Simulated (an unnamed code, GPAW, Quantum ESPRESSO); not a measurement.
# HgSe: valence-band photoemission, part 7 of 8

What would valence photoemission of HgSe look like, and what sets its shape? Spin–orbit coupling is left out of the bands throughout.

unnamed code, Quantum ESPRESSO 7.5 and GPAW 26.7.0; DFT, LDA, plane-wave PAW, default files, scalar-relativistic (the session's first sound run).

So far. Step 3 (Quantum ESPRESSO: self-consistent run): The run ends at a pressure of -0.21 GPa. Step 6 (Quantum ESPRESSO: bands): Of the bands kept, 1 crosses the Fermi level on this path.

## (8) GPAW with atomic orbitals

This step: DFT, LDA, PAW datasets of GPAW, numerical atomic orbitals (LCAO), scalar-relativistic (GPAW 26.7.0).

An atomic-orbital basis pays off in large cells; this run shows what it costs in accuracy.

The input, run.py:

```python
import json
import numpy as np
from ase import Atoms
from ase.parallel import paropen
from gpaw import GPAW, PW, FermiDirac, Mixer, MixerDif, setup_paths

atoms = Atoms(['Hg', 'Se'],
              cell=[[0.0, 3.039, 3.039], [3.039, 0.0, 3.039], [3.039, 3.039, 0.0]],
              scaled_positions=[[0.0, 0.0, 0.0], [0.75, 0.75, 0.75]],
              pbc=(True, True, True))
params = dict(mode='lcao',
              xc='LDA',
              kpts={'size': (8, 8, 8), 'gamma': True},
              occupations=FermiDirac(0.02),
              nbands=-8,
              maxiter=200,
              txt='gs.txt',
              basis='dzp',
              h=0.2)
atoms.calc = calc = GPAW(**params)
atoms.get_potential_energy()
ef = calc.get_fermi_level()
nk, ns = len(calc.get_ibz_k_points()), calc.get_number_of_spins()
out = dict(free=atoms.get_potential_energy(force_consistent=True), ef=ef, nel=calc.get_number_of_electrons(), cell=atoms.cell[:], frac=atoms.get_scaled_positions(wrap=False),
           eig=[[calc.get_eigenvalues(k, s) for k in range(nk)] for s in range(ns)], forces=atoms.get_forces(apply_constraint=False))
dense = calc.fixed_density(kpts={'size': (12, 12, 12), 'gamma': True}, txt='dos.txt')
out['eig_dense'] = [[dense.get_eigenvalues(k, s) for k in range(len(dense.get_ibz_k_points()))] for s in range(ns)]
dos = dense.dos(shift_fermi_level=False)
e = ef + np.arange(-30, 12, 0.05)
out['e'], out['dos'] = e - ef, dos.raw_dos(e, width=0.1)
kpts = [[0.0, 0.0, 0.0], [-0.033333, -0.033333, 0.0], [-0.066667, -0.066667, 0.0], [-0.1, -0.1, 0.0], ..., [-0.5, -0.5, 0.0]]  # list cut here
bands = calc.fixed_density(kpts=kpts, symmetry='off', txt='bands.txt')
out['band_e'] = [[bands.get_eigenvalues(k, s) for k in range(len(kpts))] for s in range(ns)]
with paropen('out.json', 'w') as f:
    json.dump(out, f, default=lambda a: a.tolist())
```

Started as:

```
> OMP_NUM_THREADS=1 mpirun -n 4 gpaw python run.py > run.log
```

Numbers of over 12 decimals in the logs are rounded to 6 here.

What it wrote:

```text
__  _  _
 | _ |_)|_||  |
 |__||  | ||/\| - 26.7.0

units:  Angstrom and eV
cores:  4
OpenMP: True

Versions:

Paths:

Git-hashes:

OMP_NUM_THREADS: 1

Environment variables:
  GPAW_CPUPY:          False
  GPAW_DEBUG:          False
  GPAW_MPI_BACKEND:    cgpaw
  GPAW_MPI_OPTIONS:    None
  GPAW_NO_C_EXTENSION: False
  GPAW_NO_GPU_MPI:     False
  GPAW_TRACE:          False
  GPAW_USE_GPUS:       False

Input parameters:
  mode=LCAO(),
  basis={'default': 'dzp'},
  h=0.2,
  kpts=MonkhorstPack(size=(8, 8, 8), gamma=True),
  maxiter=200,
  nbands=-8,
  occupations=Occupations(name='fermi-dirac', width=0.02, fixmagmom=False),
  xc=XC(name='LDA')

                     Se

       Hg

Atoms  # Å, Bohr magnetons
|   | symbol |        x |        y |        z |    initial magnetic moments |
|---|--------|----------|----------|----------|-----------------------------|
| 0 |     Hg | 0.000000 | 0.000000 | 0.000000 | ( 0.0000,  0.0000,  0.0000) |
| 1 |     Se | 4.558500 | 4.558500 | 4.558500 | ( 0.0000,  0.0000,  0.0000) |

Unit cell  # Å
| periodic |        x |        y |        z |  lengths |    angles |
|----------|----------|----------|----------|----------|-----------|
|      yes | 0.000000 | 3.039000 | 3.039000 | 4.297795 | 60.000000 |
|      yes | 3.039000 | 0.000000 | 3.039000 | 4.297795 | 60.000000 |
|      yes | 3.039000 | 3.039000 | 0.000000 | 4.297795 | 60.000000 |

Number of symmetries: 24
Symmetry operations  # r_c * U_cc + t_c -> r_c
|    | kind |            matrix            |
|----|------|------------------------------|
|  0 |  E   |  1, 0, 0,  0, 1, 0,  0, 0, 1 |
|  1 |  σ   |  1, 0, 0,  0, 0, 1,  0, 1, 0 |
|  2 |  σ   |  1, 0,-1,  0, 1,-1,  0, 0,-1 |
|  3 |  C3  |  1, 0,-1,  0, 0,-1,  0, 1,-1 |
|  4 |  C3  |  1,-1, 0,  0,-1, 1,  0,-1, 0 |
|  5 |  σ   |  1,-1, 0,  0,-1, 0,  0,-1, 1 |
|  6 |  σ   |  0, 1, 0,  1, 0, 0,  0, 0, 1 |
|  7 |  C3  |  0, 1, 0,  0, 0, 1,  1, 0, 0 |
|  8 |  C2  |  0, 1,-1,  1, 0,-1,  0, 0,-1 |
|  9 |  S4  |  0, 1,-1,  0, 0,-1,  1, 0,-1 |
| 10 |  C3  |  0, 0, 1,  1, 0, 0,  0, 1, 0 |
| 11 |  σ   |  0, 0, 1,  0, 1, 0,  1, 0, 0 |
| 12 |  S4  |  0, 0,-1,  1, 0,-1,  0, 1,-1 |
| 13 |  C3  |  0, 0,-1,  0, 1,-1,  1, 0,-1 |
| 14 |  S4  |  0,-1, 1,  1,-1, 0,  0,-1, 0 |
| 15 |  C2  |  0,-1, 1,  0,-1, 0,  1,-1, 0 |
| 16 |  C3  |  0,-1, 0,  1,-1, 0,  0,-1, 1 |
| 17 |  S4  |  0,-1, 0,  0,-1, 1,  1,-1, 0 |
| 18 |  S4  | -1, 1, 0, -1, 0, 1, -1, 0, 0 |
| 19 |  C3  | -1, 1, 0, -1, 0, 0, -1, 0, 1 |
| 20 |  C3  | -1, 0, 1, -1, 1, 0, -1, 0, 0 |
| 21 |  S4  | -1, 0, 1, -1, 0, 0, -1, 1, 0 |
| 22 |  σ   | -1, 0, 0, -1, 1, 0, -1, 0, 1 |
| 23 |  C2  | -1, 0, 0, -1, 0, 1, -1, 1, 0 |

BZ-sampling:
  Number of BZ points: 512
  Number of IBZ points: 29

  Monkhorst-Pack size: [8, 8, 8]
  Monkhorst-Pack shift: [0.0625, 0.0625, 0.0625]

K-points  # in reciprocal-cell coordinates
|     |                                coordinates |     weight |
|-----|--------------------------------------------|------------|
|   0 | (  0.00000000,   0.00000000,   0.00000000) | 0.00195312 |
|   1 | (  0.12500000,   0.12500000,   0.00000000) | 0.01171875 |
|   2 | (  0.12500000,   0.12500000,   0.12500000) | 0.01562500 |
|   3 | (  0.25000000,   0.12500000,   0.12500000) | 0.02343750 |
|   4 | (  0.25000000,   0.25000000,   0.00000000) | 0.01171875 |
|   5 | (  0.25000000,   0.25000000,   0.12500000) | 0.04687500 |
|   6 | (  0.25000000,   0.25000000,   0.25000000) | 0.01562500 |
|   7 | (  0.37500000,   0.25000000,  -0.37500000) | 0.04687500 |
|   8 | (  0.37500000,   0.25000000,   0.12500000) | 0.04687500 |
|   9 | (  0.37500000,   0.25000000,   0.25000000) | 0.04687500 |
| ... |                                            |            |
|  28 | (  0.50000000,   0.50000000,   0.50000000) | 0.00781250 |

basis functions: 40
Spin-components: 1 (collinear spins)
Bands:           20
Projectors:      11
Spin-degeneracy: 2
Datatype:        <class 'complex'>

  Storage: CPU
  Wave functions: 371_200 bytes (92_800 per core)

Parallelization:
  kpt:    4
  domain: 1
  band:   1

Density:
  Valence electrons: 24.0
  Components: 1
  Grid points: [16 16 16]
  Charge: 0.0  # |e|

Potential:
  Grid points: [16 16 16]

species:
  Hg:
    name:    Mercury
    Z:       80.0
    valence: 18
    core:    62
    charge:  0.0  # [|e|]
    file:    Hg.LDA.gz
    compensation charges:
      type: gauss
      rc: 0.41  # [Å]
      lmax: 2
    cutoffs:
      filter: 2.17  # [Å]
      core: 2.06  # [Å]
    projectors
    | kind |    occ | energy [eV] | rcut [Å] |
    |------|--------|-------------|----------|
    |   6s |  2.000 |      -7.094 |    1.307 |
    |   5p |  6.000 |     -66.817 |    1.291 |
    |   6p |  0.000 |      -1.195 |    1.291 |
    |   5d | 10.000 |     -10.099 |    1.302 |
    |    s |        |      20.118 |    1.307 |
    |    d |        |      17.112 |    1.302 |

    LCAO basis set for Hg:
      Name: dzp
      File: Hg.dzp.basis.gz
      Number of radial functions: 9
      Number of spherical harmonics: 27
        l=0, rc=7.9688 Bohr: 6s-sz confined orbital
        l=1, rc=3.3594 Bohr: 5p-sz confined orbital
        l=1, rc=12.7031 Bohr: 6p-sz confined orbital
        l=2, rc=5.3594 Bohr: 5d-sz confined orbital
        l=0, rc=4.6406 Bohr: 6s-dz split-valence wave
        l=1, rc=2.2656 Bohr: 5p-dz split-valence wave
        l=1, rc=7.7500 Bohr: 6p-dz split-valence wave
        l=2, rc=3.2656 Bohr: 5d-dz split-valence wave
        l=1, rc=7.9688 Bohr: p-type Gaussian polarization
      Number of RI-basis functions 0

  Se:
    name:    Selenium
    Z:       34.0
    valence: 6
    core:    28
    charge:  0.0  # [|e|]
    file:    Se.LDA.gz
    compensation charges:
      type: gauss
      rc: 0.27  # [Å]
      lmax: 2
    cutoffs:
      filter: 1.77  # [Å]
      core: 2.67  # [Å]
    projectors
    | kind |    occ | energy [eV] | rcut [Å] |
    |------|--------|-------------|----------|
    |   4s |  2.000 |     -17.472 |    0.847 |
    |   4p |  4.000 |      -6.656 |    1.005 |
    |    s |        |       9.739 |    0.847 |
    |    p |        |      20.555 |    1.005 |
    |    d |        |       0.000 |    0.847 |

    LCAO basis set for Se:
      Name: dzp
      File: Se.dzp.basis.gz
      Number of radial functions: 5
      Number of spherical harmonics: 13
        l=0, rc=5.7344 Bohr: 4s-sz confined orbital
        l=1, rc=7.2656 Bohr: 4p-sz confined orbital
        l=0, rc=3.1875 Bohr: 4s-dz split-valence wave
        l=1, rc=4.2188 Bohr: 4p-dz split-valence wave
        l=2, rc=7.2656 Bohr: d-type Gaussian polarization
      Number of RI-basis functions 0

[...]
|  5 |  σ   |  1,-1, 0,  0,-1, 0,  0,-1, 1 |
|  6 |  σ   |  0, 1, 0,  1, 0, 0,  0, 0, 1 |
|  7 |  C3  |  0, 1, 0,  0, 0, 1,  1, 0, 0 |
|  8 |  C2  |  0, 1,-1,  1, 0,-1,  0, 0,-1 |
|  9 |  S4  |  0, 1,-1,  0, 0,-1,  1, 0,-1 |
| 10 |  C3  |  0, 0, 1,  1, 0, 0,  0, 1, 0 |
| 11 |  σ   |  0, 0, 1,  0, 1, 0,  1, 0, 0 |
| 12 |  S4  |  0, 0,-1,  1, 0,-1,  0, 1,-1 |
| 13 |  C3  |  0, 0,-1,  0, 1,-1,  1, 0,-1 |
| 14 |  S4  |  0,-1, 1,  1,-1, 0,  0,-1, 0 |
| 15 |  C2  |  0,-1, 1,  0,-1, 0,  1,-1, 0 |
| 16 |  C3  |  0,-1, 0,  1,-1, 0,  0,-1, 1 |
| 17 |  S4  |  0,-1, 0,  0,-1, 1,  1,-1, 0 |
| 18 |  S4  | -1, 1, 0, -1, 0, 1, -1, 0, 0 |
| 19 |  C3  | -1, 1, 0, -1, 0, 0, -1, 0, 1 |
| 20 |  C3  | -1, 0, 1, -1, 1, 0, -1, 0, 0 |
| 21 |  S4  | -1, 0, 1, -1, 0, 0, -1, 1, 0 |
| 22 |  σ   | -1, 0, 0, -1, 1, 0, -1, 0, 1 |
| 23 |  C2  | -1, 0, 0, -1, 0, 1, -1, 1, 0 |

BZ-sampling:
  Number of BZ points: 512
  Number of IBZ points: 29

  Monkhorst-Pack size: [8, 8, 8]
  Monkhorst-Pack shift: [0.0625, 0.0625, 0.0625]

K-points  # in reciprocal-cell coordinates
|     |                                coordinates |     weight |
|-----|--------------------------------------------|------------|
|   0 | (  0.00000000,   0.00000000,   0.00000000) | 0.00195312 |
|   1 | (  0.12500000,   0.12500000,   0.00000000) | 0.01171875 |
|   2 | (  0.12500000,   0.12500000,   0.12500000) | 0.01562500 |
|   3 | (  0.25000000,   0.12500000,   0.12500000) | 0.02343750 |
|   4 | (  0.25000000,   0.25000000,   0.00000000) | 0.01171875 |
|   5 | (  0.25000000,   0.25000000,   0.12500000) | 0.04687500 |
|   6 | (  0.25000000,   0.25000000,   0.25000000) | 0.01562500 |
|   7 | (  0.37500000,   0.25000000,  -0.37500000) | 0.04687500 |
|   8 | (  0.37500000,   0.25000000,   0.12500000) | 0.04687500 |
|   9 | (  0.37500000,   0.25000000,   0.25000000) | 0.04687500 |
| ... |                                            |            |
|  28 | (  0.50000000,   0.50000000,   0.50000000) | 0.00781250 |

basis functions: 40
Spin-components: 1 (collinear spins)
Bands:           20
Projectors:      11
Spin-degeneracy: 2
Datatype:        <class 'complex'>

  Storage: CPU
  Wave functions: 371_200 bytes (92_800 per core)

Parallelization:
  kpt:    4
  domain: 1
  band:   1

Density:
  Valence electrons: 24.0
  Components: 1
  Grid points: [16 16 16]
  Charge: 0.0  # |e|

Potential:
  Grid points: [16 16 16]

species:
  Hg:
    name:    Mercury
    Z:       80.0
    valence: 18
    core:    62
    charge:  0.0  # [|e|]
    file:    Hg.LDA.gz
    compensation charges:
      type: gauss
      rc: 0.41  # [Å]
      lmax: 2
    cutoffs:
      filter: 2.17  # [Å]
      core: 2.06  # [Å]
    projectors
    | kind |    occ | energy [eV] | rcut [Å] |
    |------|--------|-------------|----------|
    |   6s |  2.000 |      -7.094 |    1.307 |
    |   5p |  6.000 |     -66.817 |    1.291 |
    |   6p |  0.000 |      -1.195 |    1.291 |
    |   5d | 10.000 |     -10.099 |    1.302 |
    |    s |        |      20.118 |    1.307 |
    |    d |        |      17.112 |    1.302 |

    LCAO basis set for Hg:
      Name: dzp
      File: Hg.dzp.basis.gz
      Number of radial functions: 9
      Number of spherical harmonics: 27
        l=0, rc=7.9688 Bohr: 6s-sz confined orbital
        l=1, rc=3.3594 Bohr: 5p-sz confined orbital
        l=1, rc=12.7031 Bohr: 6p-sz confined orbital
        l=2, rc=5.3594 Bohr: 5d-sz confined orbital
        l=0, rc=4.6406 Bohr: 6s-dz split-valence wave
        l=1, rc=2.2656 Bohr: 5p-dz split-valence wave
        l=1, rc=7.7500 Bohr: 6p-dz split-valence wave
        l=2, rc=3.2656 Bohr: 5d-dz split-valence wave
        l=1, rc=7.9688 Bohr: p-type Gaussian polarization
      Number of RI-basis functions 0

  Se:
    name:    Selenium
    Z:       34.0
    valence: 6
    core:    28
    charge:  0.0  # [|e|]
    file:    Se.LDA.gz
    compensation charges:
      type: gauss
      rc: 0.27  # [Å]
      lmax: 2
    cutoffs:
      filter: 1.77  # [Å]
      core: 2.67  # [Å]
    projectors
    | kind |    occ | energy [eV] | rcut [Å] |
    |------|--------|-------------|----------|
    |   4s |  2.000 |     -17.472 |    0.847 |
    |   4p |  4.000 |      -6.656 |    1.005 |
    |    s |        |       9.739 |    0.847 |
    |    p |        |      20.555 |    1.005 |
    |    d |        |       0.000 |    0.847 |

    LCAO basis set for Se:
      Name: dzp
      File: Se.dzp.basis.gz
      Number of radial functions: 5
      Number of spherical harmonics: 13
        l=0, rc=5.7344 Bohr: 4s-sz confined orbital
        l=1, rc=7.2656 Bohr: 4p-sz confined orbital
        l=0, rc=3.1875 Bohr: 4s-dz split-valence wave
        l=1, rc=4.2188 Bohr: 4p-dz split-valence wave
        l=2, rc=7.2656 Bohr: d-type Gaussian polarization
      Number of RI-basis functions 0

Reference energy: -598882.134720  # eV

eigensolver:
  <gpaw.new.lcao.eigensolver.LCAOEigensolver object at 0x53cfa35632c0>
density mixing:
  MSR1-Mixer
  Pratt-step length: 0.05
  Maximum mixing coefficient: 0.75
  Old densities: 10
  SVD Regularization: 0.005
  Good broyden scale: 1.0
  Trust region scale: 1.0
  Backstep threshold: 4.0
  History deletion threshold: 6.0
  Fourier metric: weight=20.0, sigma=0.015

occupation numbers:
  Fermi-Dirac:
    width: 0.0200  # eV

FastPoissonSolver using
    Stencil: 12*3+1=37 point O(h^6) finite-difference Laplacian
    FFT axes: [np.int64(0), np.int64(1), np.int64(2)]
    FST axes: []

xc functional:
  name: None
interpolation: tri-quintic # 5. degree polynomial

convergence criteria:
- Maximum [total energy] change in last 3 cyles: 0.0005 eV / valence electron
- Maximum integral of absolute [dens]ity change: 0.0001 electrons / valence electron
- Maximum integral of absolute [eigenst]ate change: 4e-08 eV^2 / valence electron
maximum number of iterations: 200

SCF iterations
|iter     |      energy | eigst |  dens |
|---------|-------------|-------|-------|
|iter:   1|   -5.229159 |      c|       |
|iter:   2|   -5.138738 |      c| -1.33 |
|iter:   3|   -4.847313 |      c| -1.38 |
|iter:   4|   -4.845956 |      c| -1.87 |
|iter:   5|   -4.846201c|      c| -2.26 |
|iter:   6|   -4.846188c|      c| -3.50 |
|iter:   7|   -4.846188c|      c| -4.10c|

Converged in 7 steps
Energy contributions relative to reference atoms: (reference = -598882.134720)

Energy contributions:
  Kinetic:          20.951690
  Coulomb:         -18.041561
  Zero:              0.348644
  External:          0.000000
  Xc:               -8.104886
  Entropy:          -0.000151
  Spinorbit:         0.000000
  ----------------------------
  Free energy:      -4.846263
  Extrapolated:     -4.846188

dipole moment: (-17.705447, -17.705447, -17.705447)  # |e|*Ang

Fermi level: 4.215
Eigenvalues  # (at kpt = [0.000, 0.000, 0.000])
| band index |      eig [eV] | occ [0-2] |
|------------|---------------|-----------|
|          0 |       -58.740 |     2.000 |
|        ... |               |           |
|          5 |        -2.938 |     2.000 |
|          6 |        -2.936 |     2.000 |
|          7 |        -2.129 |     2.000 |
|          8 |        -2.129 |     2.000 |
|          9 |         3.081 |     2.000 |
|         10 |         4.198 |     1.406 |
|         11 |         4.203 |     1.300 |
|         12 |         4.203 |     1.300 |
|         13 |         9.647 |     0.000 |
|         14 |         9.651 |     0.000 |
|         15 |         9.651 |     0.000 |
|         16 |        13.465 |     0.000 |
|         17 |        17.272 |     0.000 |
|         18 |        17.273 |     0.000 |
|         19 |        17.273 |     0.000 |

No gap
No difference between direct/indirect transitions

Forces  # eV/Ang
|        x |       y |        z |
|----------|---------|----------|
| -0.00000 | 0.00000 | -0.00000 |  # Hg   0
| -0.00000 | 0.00000 |  0.00000 |  # Se   1

```

This step gave:

| Quantity | Value |
| --- | --- |
| free energy | -4.846 eV |
| Fermi energy | 4.215 eV |
| DOS at the Fermi level | 0.09 states/eV/cell |

The electronic bands at the labelled points (eV, zero at the Fermi level; # counts the bands kept):

| point | #5 | #6 | #7 | #8 | #9 | #10 | #11 | #12 |
| --- | --- | --- | --- | --- | --- | --- | --- | --- |
| Γ | -6.34 | -1.13 | -0.02 | -0.01 | -0.01 | 5.43 | 5.43 | 5.43 |
| 0.53 of the way | -6.29 | -3.42 | -1.43 | -1.43 | 2.36 | 3.36 | 7.52 | 7.53 |
| X | -6.00 | -5.15 | -2.39 | -2.38 | 2.78 | 2.94 | 9.34 | 9.82 |
| 0.53 of the way | -5.92 | -5.23 | -2.67 | -2.25 | 2.83 | 3.43 | 8.48 | 9.26 |
| U | -5.85 | -5.34 | -3.00 | -1.95 | 2.87 | 4.44 | 7.87 | 8.44 |
| jump to K | -5.85 | -5.34 | -3.00 | -1.96 | 2.87 | 4.44 | 7.88 | 8.44 |
| 0.53 of the way | -6.31 | -3.48 | -1.57 | -0.50 | 1.72 | 5.00 | 6.15 | 6.20 |
| Γ | -6.34 | -1.13 | -0.02 | -0.01 | -0.01 | 5.43 | 5.43 | 5.43 |
| 0.47 of the way | -6.34 | -3.15 | -0.49 | -0.48 | 0.92 | 5.22 | 6.05 | 6.05 |
| L | -6.05 | -5.66 | -1.02 | -1.01 | 0.99 | 6.29 | 6.30 | 6.93 |
| 0.53 of the way | -5.99 | -5.34 | -2.54 | -1.63 | 2.71 | 5.20 | 6.23 | 7.99 |
| W | -5.75 | -5.38 | -2.86 | -2.50 | 3.60 | 5.04 | 6.07 | 7.37 |
| 0.47 of the way | -5.87 | -5.28 | -2.65 | -2.45 | 3.15 | 3.69 | 7.97 | 7.98 |
| X | -6.00 | -5.15 | -2.39 | -2.38 | 2.78 | 2.94 | 9.34 | 9.82 |

The DOS has structure finer than the step of the table below, so its rows give means over 0.5 eV, whole bins alone (the curve runs from -14.8 to 7.9 eV). Peaks (eV: height): -13.10: 5.46, -6.90: 14.0, -6.30: 15.3, -5.30: 2.39, -1.90: 2.18, 6.30: 2.98.

The DOS by E, zero at the Fermi level; means over each step:

| E (eV) | DOS (states/eV/cell) |
| --- | --- |
| -14.5 | 0 |
| -14.0 | 0.00190 |
| -13.5 | 0.870 |
| -13.0 | 3.12 |
| -12.5 | 0.00595 |
| -12.0 | 0 |
| -11.5 | 0 |
| -11.0 | 0 |
| -10.5 | 0 |
| -10.0 | 0 |
| -9.5 | 0 |
| -9.0 | 0 |
| -8.5 | 0 |
| -8.0 | 0 |
| -7.5 | 0.0726 |
| -7.0 | 8.26 |
| -6.5 | 8.25 |
| -6.0 | 3.35 |
| -5.5 | 0.863 |
| -5.0 | 1.39 |
| -4.5 | 0.669 |
| -4.0 | 0.444 |
| -3.5 | 0.306 |
| -3.0 | 0.935 |
| -2.5 | 1.62 |
| -2.0 | 1.89 |
| -1.5 | 1.78 |
| -1.0 | 1.40 |
| -0.5 | 0.639 |
| 0.0 | 0.130 |
| 0.5 | 0.0586 |
| 1.0 | 0.233 |
| 1.5 | 0.511 |
| 2.0 | 0.767 |
| 2.5 | 1.04 |
| 3.0 | 1.33 |
| 3.5 | 0.515 |
| 4.0 | 0.557 |
| 4.5 | 0.770 |
| 5.0 | 1.20 |
| 5.5 | 0.924 |
| 6.0 | 1.66 |
| 6.5 | 2.22 |
| 7.0 | 1.26 |
| 7.5 | 0.985 |

## (9) Cross-check between programs

Same cell, functional and SCF mesh; potentials, basis and cutoffs are each program's own. Levels count from each run's own zero. The LCAO run uses a double-zeta polarised basis, which isn't converged: its levels can miss those of plane waves by tenths of an eV or more, filled ones included.

| quantity | unnamed code | QE | GPAW | GPAW LCAO |
| --- | --- | --- | --- | --- |

(Part 7 of 8 ends here.)

[Logs are printed without paths, hosts, clocks, repeated set-up lines and the standing remarks that a program may print on its own settings, such as how far it seeks lower states.]

[Hosts, paths, dates, database ids (printed as entryN), source tags and the programs' standing remarks are cut or masked in the printed files.]

[Maps of the electrostatic potential energy from the unnamed code leave out the sawtooth potential of an applied field or a dipole correction, so their vacuum need not be flat; work functions include it.]

[Peak lists hold at most the 14 tallest peaks of each spectrum; further lines can be left out.]
